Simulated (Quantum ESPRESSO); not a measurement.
# Calculated records

Some values are withheld and marked by numbers in brackets.

### LiCl (Fm-3m): modes at Γ and the response to a field

Symmetry: Fm-3m, No. 225, cubic system. Conventional cell: a = 4.965 Å, b = 4.965 Å, c = 4.965 Å, α = 90.00°, β = 90.00°, γ = 90.00°. Nearest to Li lie 6 Cl at 2.48 Å. Nearest to Cl lie 6 Li at 2.48 Å. Farther neighbours and most contacts between anions are not listed.

- method: DFT LDA, scalar-relativistic, plane waves, PseudoDojo norm-conserving pseudopotentials
- program: Quantum ESPRESSO 7.5
- settings of one run: cutoff 74 Ry, 6×6×6 k-mesh, fixed occupations, response threshold 1.00e-18, field response on, q point (0, 0, 0)
- notes: The database entry behind the starting cell differs from later determinations by our own check (0.1 to 0.3 % short, probably kX units). Left out of this account: PBE with PseudoDojo NC, since it is gradient-corrected and no frozen-mode check or second program bears its response out; PBEsol with PseudoDojo NC, since it is gradient-corrected and no frozen-mode check or second program bears its response out. What is said of the levels holds for those shown. These are harmonic frequencies at zero temperature: anharmonic shifts and linewidths and thermal expansion are left out.
- space group after relaxation: Fm-3m
- volume per atom: 15.3 Å³
- gap on the k-mesh: 6.49 eV
- highest optical zone-centre mode (no LO-TO term): 228.4 cm⁻¹
- highest mode moved by the LO-TO term: [1]
- mean high-frequency dielectric constant: 3.20
- largest Born charge in size (third of the trace): 1.17 e
- mean static dielectric constant: 10.5
- imaginary optical modes at the zone centre (no q mesh in this session): none

## BP (F-43m): zone-centre phonons

The structure is cubic, space group F-43m (No. 216). Conventional cell: a = 4.487 Å, b = 4.487 Å, c = 4.487 Å, α = 90.00°, β = 90.00°, γ = 90.00°. Nearest to B lie 4 P at 1.94 Å. Nearest to P lie 4 B at 1.94 Å. Farther neighbours are not listed.

```xyz
2
Lattice="0.0000 2.2436 2.2436 2.2436 0.0000 2.2436 2.2436 2.2436 0.0000" Properties=species:S:1:pos:R:3 pbc="T T T"
B     0.0000    0.0000    0.0000
P     1.1218    1.1218    1.1218
```

| Quantity | Value |
| --- | --- |
| method | DFT LDA, scalar-relativistic, plane waves, PseudoDojo norm-conserving pseudopotentials |
| program | Quantum ESPRESSO 7.5 |
| settings of one run | cutoff 76 Ry, 8×8×8 k-mesh, fixed occupations, response threshold 1.00e-18, field response on, q point (0, 0, 0) |
| notes | The field response is not converged in its k mesh. ε∞, the Born charges and what follows from them are probably not converged in the k mesh. Left out of this account: PBE with PseudoDojo NC, since it is gradient-corrected and no frozen-mode check or second program bears its response out; PBEsol with PseudoDojo NC, since it is gradient-corrected and no frozen-mode check or second program bears its response out. What is said of the levels holds for those shown. These are harmonic frequencies at zero temperature: anharmonic shifts and linewidths and thermal expansion are left out. |
| space group after relaxation | F-43m |
| volume per atom | 11.3 Å³ |
| gap on the k-mesh | 1.20 eV |
| highest optical zone-centre mode (no LO-TO term) | 821.4 cm⁻¹ |
| highest mode moved by the LO-TO term (probably not converged in the k mesh) | 828.6 cm⁻¹ |
| mean high-frequency dielectric constant (probably not converged in the k mesh) | 9.46 |
| largest Born charge in size (third of the trace) (probably not converged in the k mesh) | 0.677 e |
| mean static dielectric constant (probably not converged in the k mesh) | 9.63 |
| imaginary optical modes at the zone centre (no q mesh in this session) | none |

At the LDA level the optical modes of BP (F-43m) at the zone centre (no LO-TO term) lie at 821 cm⁻¹. Along the directions run, the highest mode that the macroscopic field moves lies at 829 cm⁻¹.

Fill in the bracketed values.

[1] highest mode moved by the LO-TO term (LiCl): 413.1 cm⁻¹. Along the directions run, the highest mode that the macroscopic field moves lies at 413 cm⁻¹.

Measured cost of this study's runs, whether or not they are used above (LDA, 2 atoms), on shared hosts:

| program | run | formula | k-mesh | cutoff | hardware | runs | wall time |
| --- | --- | --- | --- | --- | --- | --- | --- |
| Quantum ESPRESSO's pw.x | SCF | BP | 6×6×6 | 76 Ry | 4 MPI ranks of Intel Xeon at 2.50GHz (Skylake/Cascade Lake) | 1 | 4 s |
| Quantum ESPRESSO's pw.x | cell relaxation | BP | 8×8×8 | 91 Ry | 4 MPI ranks of Intel Xeon at 2.50GHz (Skylake/Cascade Lake) | 1 | 41 s |
| Quantum ESPRESSO's pw.x | SCF | BP | 8×8×8 | 76 Ry | 4 MPI ranks of Intel Xeon at 2.50GHz (Skylake/Cascade Lake) | 1 | 12 s |
| Quantum ESPRESSO's ph.x | phonons by linear response | BP | 8×8×8 | 76 Ry | 4 MPI ranks of Intel Xeon at 2.50GHz (Skylake/Cascade Lake) | 1 | 82 s |
| Quantum ESPRESSO's dynmat.x | zone-centre modes, IR and Raman | BP | 8×8×8 | 76 Ry | 1 thread of Intel Xeon at 2.50GHz (Skylake/Cascade Lake) | 2 | 0.88 to 1.1 s each |
| Quantum ESPRESSO's pw.x | SCF | LiCl | 6×6×6 | 74 Ry | 4 MPI ranks of Intel Xeon at 2.50GHz (Skylake/Cascade Lake) | 2 | 6.8 to 12 s each |
| Quantum ESPRESSO's pw.x | cell relaxation | LiCl | 6×6×6 | 89 Ry | 4 MPI ranks of Intel Xeon at 2.50GHz (Skylake/Cascade Lake) | 1 | 72 s |
| Quantum ESPRESSO's ph.x | phonons by linear response | LiCl | 6×6×6 | 74 Ry | 4 MPI ranks of Intel Xeon at 2.50GHz (Skylake/Cascade Lake) | 1 | 74 s |
| Quantum ESPRESSO's dynmat.x | zone-centre modes, IR and Raman | LiCl | 6×6×6 | 74 Ry | 1 thread of Intel Xeon at 2.50GHz (Skylake/Cascade Lake) | 2 | 0.98 to 1 s each |

Each time is that of one step. Some steps read the files of earlier runs, which need not all be listed here.

[Host names and launcher messages were left out of these logs when they were recorded.]

[Logs are printed without paths, hosts, clocks, repeated set-up lines and the standing remarks that a program may print on its own settings, such as how far it seeks lower states.]

[Hosts, paths, dates, database ids (printed as entryN), source tags and the programs' standing remarks are cut or masked in the printed files.]
